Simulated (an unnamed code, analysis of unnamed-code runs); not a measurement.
# Preparing MgO (Fm-3m) as a host crystal

Aim: the runs on the perfect crystal MgO (Fm-3m) that a defect calculation needs first.

Method: plane-wave PAW DFT, PBEsol; relaxation of the host's cell and atoms, in the first sound run; inputs show where later runs differ, in the unnamed code.

**What experiment says.**

For MgO, rock-salt (unstrained reference value), “Band gap bowing in NixMg1−xO” (2016, pmc:4977526) quotes earlier work: lattice constant a (cubic lattice constant, quoted from earlier experiment) 4.212 Å [literature experimental value used as input for Vegard's law in the calculations; sample …].

For MgO, rocksalt (wedged single crystal slab, 295 K), “Infrared Optical Properties of Ferropericlase (Mg1-xFexO): Experiment and Theory” (2007, arxiv:0704.2267) gives, by infrared reflectance, oscillator fit: ε∞ (high-frequency dielectric constant) 2.95 ± 0.1.

Report form: the programs' logs are mostly left out.

### 1. The structure

The structure is cubic, space group Fm-3m (No. 225). The conventional cell has a = 4.214 Å, b = 4.214 Å, c = 4.214 Å, α = 90.00°, β = 90.00°, γ = 90.00°. Nearest to Mg lie 6 O at 2.11 Å. Nearest to O lie 6 Mg at 2.11 Å. Farther neighbours and most contacts between anions are not listed.

### 2. Host cell relaxation

Cell and atoms are relaxed together, until forces and stress fall under their thresholds.

The input, cell/input.yaml:

```yaml
crystal:
  lattice:
    - [0.0, 2.1072019, 2.1072019]
    - [2.1072019, 0.0, 2.1072019]
    - [2.1072019, 2.1072019, 0.0]
  atoms:
    - { symbol: Mg, position: [0.0, 0.0, 0.0] }
    - { symbol: O, position: [0.5, 0.5, 0.5] }
basis:
  ecutwfc: 420
  xc_grid: 2
hamiltonian:
  xc: pbesol
kpoints:
  mp_grid: { grid: [11, 11, 11] }
scf:
  occupations: { method: fixed }
  max_iter: 100
relax:
  f_tol: 0.005
  max_steps: 60
  cell: {}
output:
  forces: true
  stress: true
checkpoint:
  write: "../cell.run"
  compress: false
  write_wavefunctions: false
  write_every: 100000
```

Started as:

```bash
> dft run input.yaml --threads 12 --pin off --max-ram 56524MiB --backend cuda --events-out ev --progress --plain --runs-dir out
```

Wall time 1.6 s (1 × NVIDIA GB200 with 12 threads of Arm Neoverse V2, shared host); peak memory 1 GiB.

Little changed from the start: no atom moved by 0.005 Å and no cell edge by 0.1 %.

This step gave:

```yaml
pressure: -0.03153 GPa
```

### 3. Dielectric tensors of the host

The response to a uniform electric field gives the electronic dielectric tensor.

This step: plane-wave PAW DFPT, PBEsol; dielectric tensors, Born charges and zone-centre modes of the host (unnamed code).

The input, eps/input.yaml:

```yaml
crystal:
  lattice:
    - [0.0, 2.1072019, 2.1072019]
    - [2.1072019, 0.0, 2.1072019]
    - [2.1072019, 2.1072019, 0.0]
  atoms:
    - { symbol: Mg, position: [0.0, 0.0, 0.0] }
    - { symbol: O, position: [0.5, 0.5, 0.5] }
basis:
  ecutwfc: 420
hamiltonian:
  xc: pbesol
kpoints:
  mp_grid: { grid: [10, 10, 10] }
scf:
  occupations: { method: fixed }
  max_iter: 100
phonons:
  method: dfpt
  dielectric: true
  rigid_motions: translations
```

The job ended after 3 s (1 × NVIDIA GB200 with 12 threads; peak memory 1.4 GiB; 9.8 s of CPU time).

Electronic dielectric tensor:

```
3.25 0.00 0.00
0.00 3.25 0.00
0.00 0.00 3.25
```

Static dielectric tensor:

```
10.37  0.00  0.00
 0.00 10.37  0.00
 0.00  0.00 10.37
```

The electronic dielectric tensor is isotropic, 3.25. The static dielectric tensor is isotropic, 10.37.

### 4. Primitive cell on a dense mesh

A dense mesh gives the host's converged energy, against which the supercell's sampling is tested.

This step: plane-wave PAW DFT, PBEsol; single point of the host's primitive cell on a dense mesh (unnamed code).

The input, dense/input.yaml:

```yaml
crystal:
  lattice:
    - [0.0, 2.1072019, 2.1072019]
    - [2.1072019, 0.0, 2.1072019]
    - [2.1072019, 2.1072019, 0.0]
  atoms:
    - { symbol: Mg, position: [0.0, 0.0, 0.0] }
    - { symbol: O, position: [0.5, 0.5, 0.5] }
basis:
  ecutwfc: 420
  xc_grid: 2
hamiltonian:
  xc: pbesol
kpoints:
  mp_grid: { grid: [11, 11, 11] }
scf:
  occupations: { method: fermi_dirac, width: 0.01 }
  max_iter: 80
```

Wall time 1.9 s (1 × NVIDIA GB200 with 12 threads); peak memory 1 GiB; 1.7 s of CPU time.

### 5. Self-consistent run

This step: plane-wave PAW DFT, PBEsol; single point of the defect-free supercell, a test of its k-points (unnamed code).

System of this step: MgO (Fm-3m). The cell holds 216 atoms: 108 Mg and 108 O. Cell: a = 12.643 Å, b = 12.643 Å, c = 12.643 Å, α = 90.0°, β = 90.0°, γ = 90.0°.

The input, pristine.sampling/input.yaml:

```yaml
crystal:
  lattice:
    - [12.6432114, 0.0, 0.0]
    - [0.0, 12.6432114, 0.0]
    - [0.0, 0.0, 12.6432114]
  atoms:
    - { symbol: Mg, position: [0.0, 0.0, 0.0] }
    - { symbol: Mg, position: [0.0, 0.1666666667, 0.1666666667] }
    - { symbol: Mg, position: [0.1666666667, 0.0, 0.1666666667] }
    - { symbol: Mg, position: [0.1666666667, 0.1666666667, 0.0] }
    - { symbol: O, position: [0.0, 0.0, 0.1666666667] }
    - { symbol: O, position: [0.0, 0.1666666667, 0.0] }
    - { symbol: O, position: [0.1666666667, 0.0, 0.0] }
    - { symbol: O, position: [0.1666666667, 0.1666666667, 0.1666666667] }
    - { symbol: Mg, position: [0.0, 0.0, 0.3333333333] }
    - { symbol: Mg, position: [0.0, 0.1666666667, 0.5] }
    - { symbol: Mg, position: [0.1666666667, 0.0, 0.5] }
    - { symbol: Mg, position: [0.1666666667, 0.1666666667, 0.3333333333] }
    - { symbol: O, position: [0.0, 0.0, 0.5] }
    - { symbol: O, position: [0.0, 0.1666666667, 0.3333333333] }
    - { symbol: O, position: [0.1666666667, 0.0, 0.3333333333] }
    - { symbol: O, position: [0.1666666667, 0.1666666667, 0.5] }
    - { symbol: Mg, position: [0.0, 0.0, 0.6666666667] }
    - { symbol: Mg, position: [0.0, 0.1666666667, 0.8333333333] }
    - { symbol: Mg, position: [0.1666666667, 0.0, 0.8333333333] }
    - { symbol: Mg, position: [0.1666666667, 0.1666666667, 0.6666666667] }
    - { symbol: O, position: [0.0, 0.0, 0.8333333333] }
    - { symbol: O, position: [0.0, 0.1666666667, 0.6666666667] }
    - { symbol: O, position: [0.1666666667, 0.0, 0.6666666667] }
    - { symbol: O, position: [0.1666666667, 0.1666666667, 0.8333333333] }
    - { symbol: Mg, position: [0.0, 0.3333333333, 0.0] }
    - { symbol: Mg, position: [0.0, 0.5, 0.1666666667] }
    - { symbol: Mg, position: [0.1666666667, 0.3333333333, 0.1666666667] }
    - { symbol: Mg, position: [0.1666666667, 0.5, 0.0] }
    - { symbol: O, position: [0.0, 0.3333333333, 0.1666666667] }
    - { symbol: O, position: [0.0, 0.5, 0.0] }
[... 180 atom lines left out ...]
    - { symbol: Mg, position: [0.8333333333, 0.6666666667, 0.8333333333] }
    - { symbol: Mg, position: [0.8333333333, 0.8333333333, 0.6666666667] }
    - { symbol: O, position: [0.6666666667, 0.6666666667, 0.8333333333] }
    - { symbol: O, position: [0.6666666667, 0.8333333333, 0.6666666667] }
    - { symbol: O, position: [0.8333333333, 0.6666666667, 0.6666666667] }
    - { symbol: O, position: [0.8333333333, 0.8333333333, 0.8333333333] }
basis:
  ecutwfc: 420
  xc_grid: 2
hamiltonian:
  xc: pbesol
kpoints:
  mp_grid: { grid: [1, 1, 1] }
scf:
  occupations: { method: fermi_dirac, width: 0.01 }
  max_iter: 80
```

Wall time 2 s (1 × NVIDIA GB200 with 12 threads); peak memory 1.4 GiB; 3.9 s of CPU time.

This step gave:

```yaml
energy_over_dense_mesh: 3.47e-4 eV/atom
```

### 6. Results

| Property | Result |
| --- | --- |
| primitive cell vectors, lengths | 2.980, 2.980, 2.980 Å |
| electronic dielectric constant | 3.25 |
| static dielectric constant | 10.37 |
| gap on the k-mesh of the response run (PBEsol) | 4.62 eV |
| energy an atom at the zone centre alone less that on the dense mesh | 0.000 eV |

In words: The k-mesh can miss the band edges, so this gap is an upper bound at this level. All at zero temperature.

Computed beside measured:

| quantity | measured | PBEsol |
| --- | --- | --- |
| lattice constant a (Å) | 4.212 | 4.214 (+0.1 %) |
| ε∞ (mean of the tensor) | 2.95 | 3.25 (+10.0 %) |

Measured values from pmc:4977526 (2016) and arxiv:0704.2267 (2007).

Verdict: The lattice constant a is off by +0.1 %: good agreement. The ε∞ is off by +10.0 %: fair agreement. The grades are ours: good and fair within 0.7 and 1.5 % for the lattice constant a and 7 and 18 % for the ε∞. For lattice constants the calculation has a static lattice, without zero-point motion or thermal expansion.

[Logs are printed without paths, hosts, clocks, repeated set-up lines and the standing remarks that a program may print on its own settings, such as how far it seeks lower states.]

[Hosts, paths, dates, database ids (printed as entryN), source tags and the programs' standing remarks are cut or masked in the printed files.]

[Runs of the host that timed out are not shown.]

[For some hosts the program warned that the k-mesh of the response run may be too coarse for force constants and the static dielectric constant; such warnings are not always shown.]
